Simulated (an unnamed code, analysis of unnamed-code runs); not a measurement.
# Migration in Ba2ZnF6 (I4/mmm): V_F hop (2.8 Å), charge +1

Wanted: path and barrier of a jump of F in Ba2ZnF6 (I4/mmm) at charge +1. The case: V_F hop (2.8 Å), in a cell of 36 host atoms with 1 F taken out.

Calculated with the unnamed code; plane-wave PAW DFT, LDA; nudged elastic band between two relaxed defect structures at fixed charge in a uniform background.

Report form: the programs' logs are mostly left out.

## Step 1: Starting point

The cell holds 35 atoms: 8 Ba, 4 Zn and 23 F. Its edges and angles: a = 8.074 Å, b = 8.074 Å, c = 8.266 Å, α = 104.1°, β = 104.1°, γ = 90.0°. It derives from Ba2ZnF6 (space group I4/mmm). Nearest the centre at fractional (0.657, 0.532, 0.629): F25 at 1.42 Å, Ba1 at 2.32 Å, Ba19 at 2.32 Å, F34 at 2.47 Å, F17 at 2.47 Å, Ba29 at 2.75 Å, Zn30 at 3.05 Å, F32 at 3.05 Å. The cell carries charge +1.

The cell's shortest repeat is 8.1 Å.

## Step 2: Relaxation of the start point, charge +1

The ends come first: from an unrelaxed start the top is counted from too high an energy, and the barrier comes out too low. Small random displacements break the symmetry of the ideal sites, so that the defect can distort if it gains by it. The charge of +1 is set by the electron count, and a uniform background keeps the cell neutral.

Contents of qp1.start/input.yaml:

```yaml
crystal:
  lattice:
    - [0.0, -8.07388578, 0.0]
    - [8.07388578, 0.0, 0.0]
    - [-2.01847145, 2.01847145, 7.75712518]
  atoms:
    - { symbol: Ba, position: [0.42505015, 0.42505015, 0.7002006] }
    - { symbol: Ba, position: [0.07494985, 0.07494985, 0.2997994] }
    - { symbol: Zn, position: [0.25, 0.25, 0.0] }
    - { symbol: F, position: [0.31169821, 0.31169821, 0.24679284] }
    - { symbol: F, position: [0.18830179, 0.18830179, 0.75320716] }
    - { symbol: F, position: [0.25, 0.0, 0.0] }
    - { symbol: F, position: [0.125, 0.375, 0.5] }
    - { symbol: F, position: [0.375, 0.125, 0.5] }
[... 23 atom lines left out ...]
    - { symbol: F, position: [0.75, 0.5, 0.0] }
    - { symbol: F, position: [0.625, 0.875, 0.5] }
    - { symbol: F, position: [0.875, 0.625, 0.5] }
    - { symbol: F, position: [0.5, 0.75, 0.0] }
total_charge: 1
basis:
  ecutwfc: 420
  xc_grid: 2
hamiltonian:
  xc: lda
kpoints:
  mp_grid: { grid: [1, 1, 1] }
scf:
  occupations: { method: fixed }
  max_iter: 60
output:
  forces: true
relax:
  f_tol: 0.02
  max_steps: 70
  random_displacement: { amplitude: 0.03, seed: 7251 }
```

Launch:

```sh
$ dft run input.yaml --threads 4 --pin off --max-ram 7536MiB --backend cpu --events-out ev --progress --plain --runs-dir out
```

The job ended after 14 s (4 threads of Arm Neoverse V1, shared host; peak memory 0.58 GiB).

The steps of the relaxation:

| step | energy less that of the first step (eV) | largest force component (eV/Å) |
| --- | --- | --- |
| 1 | 0.0000 | 1.7525 |
| 2 | -0.3538 | 0.8965 |
| 3 | -0.8263 | 0.1978 |
| 4 | -0.8772 | 0.1371 |
| 5 | -0.8899 | 0.0320 |
| 6 | -0.8913 | 0.0041 |
| 7 | -0.8915 | 0.0090 |

The atoms that moved most (Å, from the sites as typed, ahead of the random displacement, the mean shift of all atoms taken out):

| atom | dx | dy | dz | length |
| --- | --- | --- | --- | --- |
| F32 | 0.116 | -0.218 | -0.302 | 0.391 |
| F35 | -0.190 | -0.099 | -0.312 | 0.379 |
| F18 | 0.278 | 0.095 | -0.147 | 0.329 |
| F15 | 0.011 | 0.288 | -0.025 | 0.290 |
| F27 | 0.289 | -0.006 | 0.004 | 0.289 |
| F6 | -0.002 | -0.266 | 0.085 | 0.279 |
| F24 | -0.070 | 0.239 | -0.121 | 0.277 |
| F9 | -0.265 | 0.003 | 0.007 | 0.265 |

The relaxed structure:

```xyz
35
Lattice="0.0000 -8.0739 0.0000 8.0739 0.0000 0.0000 -2.0185 2.0185 7.7571" Properties=species:S:1:pos:R:3 pbc="T T T"
Ba    1.9360   -1.9731    5.4671
Ba    0.0148   -0.0283    2.2716
Zn    2.0305   -2.0219    0.0468
F     2.0664   -2.0328    1.9468
F    -0.0282   -0.0033    5.8850
F    -0.0001   -2.2829    0.0843
F     1.9858   -0.0147    3.8663
F    -0.0244   -1.9911    3.8577
F     1.7557    0.0046    0.0062
Ba    6.1037   -1.9427    5.4875
Ba    4.0178   -0.0173    2.4267
Zn    6.0565   -2.0235   -0.0363
F     5.9967   -2.0916    1.8448
F     4.0834    0.0444    5.8425
F     4.0498   -1.7284   -0.0254
F     6.0786   -0.0103    3.8347
F     4.0346   -2.0625    4.0253
F     6.3356    0.0969   -0.1477
Ba    1.9469   -6.1323    5.4608
Ba    0.0008   -4.0186    2.4157
Zn    2.0386   -6.0531   -0.0350
F     2.1134   -6.0562    1.8459
F    -0.0289   -4.0414    5.8405
F    -0.0681   -5.8142   -0.1216
F     2.0448   -4.0373    4.0004
F     0.0167   -6.0920    3.8219
F     2.3098   -4.0408    0.0031
Ba    6.1254   -6.1124    5.4293
Ba    4.0125   -4.0193    2.3972
Zn    6.0598   -6.0438    0.1007
F     5.9668   -5.9744    1.9752
F     4.1548   -6.2720   -0.3031
F     6.0003   -4.0196    4.0088
F     4.0159   -5.9952    4.0087
F     5.8674   -4.1338   -0.3129
```

Neighbours of F25 at the end:

| atom | distance (Å) |
| --- | --- |
| Ba1 | 2.535 |
| Ba29 | 2.538 |
| Ba19 | 2.556 |
| Ba20 | 2.586 |
| F23 | 2.772 |
| F34 | 2.778 |
| F17 | 2.804 |
| F4 | 2.870 |
| F26 | 2.893 |
| F8 | 2.914 |

Numbers from this step:

```
free energy                                                                                       : -77541.2835 eV
largest move from the ideal geometry of this structure, a common shift of the far atoms taken out : 0.3837 Å
```

The relaxation gained 0.892 eV and ended with a largest force component of 0.0090 eV/Å.

## Step 3: Relaxation of the end point, charge +1

The end point is relaxed in the same cell and settings, so that the two energies compare.

Contents of qp1.end/input.yaml:

```yaml
crystal:
  lattice:
    - [0.0, -8.07388578, 0.0]
    - [8.07388578, 0.0, 0.0]
    - [-2.01847145, 2.01847145, 7.75712518]
  atoms:
    - { symbol: Ba, position: [0.42505015, 0.42505015, 0.7002006] }
    - { symbol: Ba, position: [0.07494985, 0.07494985, 0.2997994] }
[... 14 atom lines left out ...]
    - { symbol: F, position: [0.375, 0.625, 0.5] }
    - { symbol: F, position: [0.0, 0.75, 0.0] }
    - { symbol: Ba, position: [0.92505015, 0.42505015, 0.7002006] }
[... 3 atom lines left out ...]
    - { symbol: F, position: [0.68830179, 0.18830179, 0.75320716] }
[... 1 atom line left out ...]
    - { symbol: F, position: [0.689682, 0.689682, 0.758728] }
[... 3 atom lines left out ...]
    - { symbol: Ba, position: [0.57494985, 0.57494985, 0.2997994] }
    - { symbol: Zn, position: [0.75, 0.75, 0.0] }
[... 1 atom line left out ...]
    - { symbol: F, position: [0.75, 0.5, 0.0] }
    - { symbol: F, position: [0.625, 0.875, 0.5] }
    - { symbol: F, position: [0.875, 0.625, 0.5] }
    - { symbol: F, position: [0.5, 0.75, 0.0] }
total_charge: 1
basis:
  ecutwfc: 420
  xc_grid: 2
hamiltonian:
  xc: lda
kpoints:
  mp_grid: { grid: [1, 1, 1] }
scf:
  occupations: { method: fixed }
  max_iter: 60
output:
  forces: true
relax:
  f_tol: 0.02
  max_steps: 70
  random_displacement: { amplitude: 0.03, seed: 7251 }
```

Run time: 21 s. Hardware: 4 threads; peak memory 0.58 GiB; 75 s of CPU time.

Relaxation path:

| step | energy less that of the first step (eV) | largest force component (eV/Å) |
| --- | --- | --- |
| 1 | 0.0000 | 1.0994 |
| 2 | -0.5810 | 0.5381 |
| 3 | -0.8349 | 0.4073 |
| 4 | -0.8851 | 0.3072 |
| 5 | -0.9359 | 0.0271 |
| 6 | -0.9359 | 0.0271 |
| 7 | -0.9610 | 0.0313 |
| 8 | -0.9566 | 0.0867 |
| 9 | -0.9680 | 0.0642 |
| 10 | -0.9558 | 0.1938 |
| 11 | -0.9703 | 0.0026 |

Relaxation steps 8, 10 were tried and not accepted.

The atoms that moved most (Å, from the sites as typed, ahead of the random displacement, the mean shift of all atoms taken out):

| atom | dx | dy | dz | length |
| --- | --- | --- | --- | --- |
| F32 | 0.000 | -0.350 | 0.236 | 0.422 |
| F27 | 0.364 | 0.004 | -0.130 | 0.387 |
| F18 | 0.372 | 0.001 | -0.085 | 0.382 |
| F24 | 0.002 | 0.286 | -0.250 | 0.380 |
| F6 | -0.001 | -0.367 | -0.023 | 0.368 |
| F9 | -0.311 | 0.002 | 0.187 | 0.363 |
| F15 | 0.002 | 0.321 | 0.013 | 0.322 |
| F25 | -0.312 | 0.017 | -0.052 | 0.317 |

Neighbours of F25 at the end:

| atom | distance (Å) |
| --- | --- |
| Zn30 | 1.912 |
| Ba1 | 2.721 |
| Ba19 | 2.725 |
| F17 | 2.745 |
| F32 | 2.777 |
| F34 | 2.785 |
| F35 | 2.822 |
| F18 | 2.826 |
| F24 | 2.883 |

Numbers from this step:

```yaml
free_energy: -77541.6931 eV
largest_move_from_the_ideal_geometry_of_this_structure_a_common_shift_of_the_far_atoms_taken_out: 0.4261 Å
```

The relaxation gained 0.970 eV and ended with a largest force component of 0.0026 eV/Å. The end lies 0.410 eV below the start.

## Step 4: Nudged elastic band, charge +1

5 movable images are laid between the ends on a pair-potential path, which keeps atoms from colliding in the first guess. Each image feels the true force across the path and a spring force along it. The highest image is set to climb to the top of the path.

This step: plane-wave PAW DFT, LDA; nudged elastic band between two relaxed defect structures at fixed charge in a uniform background.

Contents of qp1.neb/input.yaml:

```yaml
crystal:
  lattice:
    - [0.0, -8.07388578, 0.0]
    - [8.07388578, 0.0, 0.0]
    - [-2.01847145, 2.01847145, 7.75712518]
  atoms:
    - { symbol: Ba, position: [0.42057919, 0.41597511, 0.70478145] }
    - { symbol: Ba, position: [0.07672135, 0.07503875, 0.29284414] }
    - { symbol: Zn, position: [0.25193816, 0.25299484, 0.0060369] }
    - { symbol: F, position: [0.31452119, 0.31868099, 0.25096674] }
    - { symbol: F, position: [0.19006786, 0.18617078, 0.75865452] }
    - { symbol: F, position: [0.28546986, 0.00270065, 0.01086551] }
    - { symbol: F, position: [0.12642476, 0.37055966, 0.49841993] }
    - { symbol: F, position: [0.37093491, 0.12131155, 0.49731517] }
    - { symbol: F, position: [-0.00036925, 0.21765162, 0.00080414] }
    - { symbol: Ba, position: [0.41746993, 0.93283776, 0.70741514] }
    - { symbol: Ba, position: [0.08035423, 0.57584233, 0.31283137] }
    - { symbol: Zn, position: [0.24945293, 0.74896164, -0.00467481] }
    - { symbol: F, position: [0.31851697, 0.80218589, 0.23782223] }
    - { symbol: F, position: [0.18279894, 0.69404364, 0.75318023] }
    - { symbol: F, position: [0.21325466, 0.5007732, -0.00327868] }
    - { symbol: F, position: [0.12485764, 0.87646068, 0.49434197] }
    - { symbol: F, position: [0.38517833, 0.62944253, 0.5189111] }
    - { symbol: F, position: [-0.0167588, 0.77994132, -0.01904321] }
    - { symbol: Ba, position: [0.93551325, 0.41713513, 0.70397795] }
    - { symbol: Ba, position: [0.57557754, 0.07795375, 0.31141954] }
    - { symbol: Zn, position: [0.7485855, 0.25136407, -0.00451262] }
    - { symbol: F, position: [0.80959297, 0.32125332, 0.23795885] }
    - { symbol: F, position: [0.68877737, 0.18465497, 0.75292519] }
    - { symbol: F, position: [0.71620551, -0.01234743, -0.01567195] }
    - { symbol: F, position: [0.6289735, 0.3821928, 0.51570911] }
    - { symbol: F, position: [0.87770514, 0.12523812, 0.49269452] }
    - { symbol: F, position: [0.50057315, 0.28618329, 0.00039851] }
    - { symbol: Ba, position: [0.93203397, 0.93365097, 0.69991747] }
    - { symbol: Ba, position: [0.5750677, 0.57422793, 0.30903429] }
    - { symbol: Zn, position: [0.75180697, 0.7537908, 0.01298552] }
    - { symbol: F, position: [0.80362913, 0.80268141, 0.25463275] }
    - { symbol: F, position: [0.76705983, 0.50483118, -0.03907893] }
    - { symbol: F, position: [0.62705027, 0.87237142, 0.51678711] }
    - { symbol: F, position: [0.87174307, 0.62658825, 0.51677929] }
    - { symbol: F, position: [0.50191343, 0.71662241, -0.04034027] }
total_charge: 1
basis:
  ecutwfc: 420
  xc_grid: 2
hamiltonian:
  xc: lda
kpoints:
  mp_grid: { grid: [1, 1, 1] }
scf:
  occupations: { method: fixed }
  max_iter: 60
output:
  forces: true
neb:
  images: 5
  f_tol: 0.05
  climbing: true
  initial_path: idpp
  max_iterations: 45
  order_check: false
  final_atoms:
    - { symbol: Ba, position: [0.41761338, 0.42670688, 0.71206949] }
    - { symbol: Ba, position: [0.07517455, 0.07480354, 0.30742744] }
[... 14 atom lines left out ...]
    - { symbol: F, position: [0.38896067, 0.61460415, 0.49960032] }
    - { symbol: F, position: [-0.00140261, 0.79253861, -0.0093561] }
    - { symbol: Ba, position: [0.93930325, 0.42871768, 0.71531512] }
[... 3 atom lines left out ...]
    - { symbol: F, position: [0.70039513, 0.22110526, 0.7572088] }
[... 1 atom line left out ...]
    - { symbol: F, position: [0.68734001, 0.64850584, 0.75364472] }
[... 3 atom lines left out ...]
    - { symbol: Ba, position: [0.57628744, 0.57670938, 0.2865928] }
    - { symbol: Zn, position: [0.7537892, 0.74676699, -0.00299772] }
[... 1 atom line left out ...]
    - { symbol: F, position: [0.80236177, 0.50672304, 0.03202573] }
    - { symbol: F, position: [0.62642368, 0.87149959, 0.50073839] }
    - { symbol: F, position: [0.86668566, 0.61483522, 0.50032872] }
    - { symbol: F, position: [0.50388101, 0.71462732, 0.01043253] }
```

Elapsed: 2.7 min, on 4 threads; peak memory 1.6 GiB; 6.9 min of CPU time.

Images along the path:

| image | path (Å) | energy (eV) | F25: x, y, z (Å) |
| --- | --- | --- | --- |
| 0 | 0.000 | 0.0000 | 2.045, -4.037, 4.000 |
| 1 | 0.558 | 0.0253 | 2.152, -4.027, 4.103 |
| 2 | 1.117 | 0.2197 | 2.499, -4.022, 4.443 |
| 3 | 1.677 | 0.3343 | 2.880, -4.027, 4.816 |
| 4 | 2.294 | 0.1668 | 3.224, -4.038, 5.288 |
| 5 | 2.908 | -0.3048 | 3.508, -4.054, 5.716 |
| 6 | 3.523 | -0.4097 | 3.715, -4.028, 5.846 |

Read from the output:

```
free energy      : -77540.9492 eV
barrier forward  : 0.3343 eV
barrier backward : 0.7439 eV
end less start   : -0.4097 eV
hop length       : 2.489 Å
```

Track of the atom that was set to move:

| image | x (Å) | y (Å) | z (Å) | nearest neighbour | distance (Å) |
| --- | --- | --- | --- | --- | --- |
| 0 | 2.045 | -4.037 | 4 | Ba | 2.535 |
| 1 | 2.152 | -4.027 | 4.103 | Ba | 2.519 |
| 2 | 2.499 | -4.022 | 4.443 | Ba | 2.445 |
| 3 | 2.88 | -4.027 | 4.816 | Ba | 2.433 |
| 4 | 3.224 | -4.038 | 5.288 | Ba | 2.479 |
| 5 | 3.508 | -4.054 | 5.716 | Zn | 1.985 |
| 6 | 3.715 | -4.028 | 5.846 | Zn | 1.912 |

The band met its tolerance of 0.05 eV/Å after 12 iterations, with image 3 on top (the start counts as 0). F25, which moves farthest between the ends, has 4 Ba at 2.53 to 2.59 Å and 6 F at 2.77 to 2.91 Å nearest at the start and 3 Ba at 2.43 to 2.57 Å and 2 F at 2.57 Å at the top.

(Continued in part 2 of 2.)

[Logs are printed without paths, hosts, clocks, repeated set-up lines and the standing remarks that a program may print on its own settings, such as how far it seeks lower states.]

[Hosts, paths, dates, database ids (printed as entryN), source tags and the programs' standing remarks are cut or masked in the printed files.]
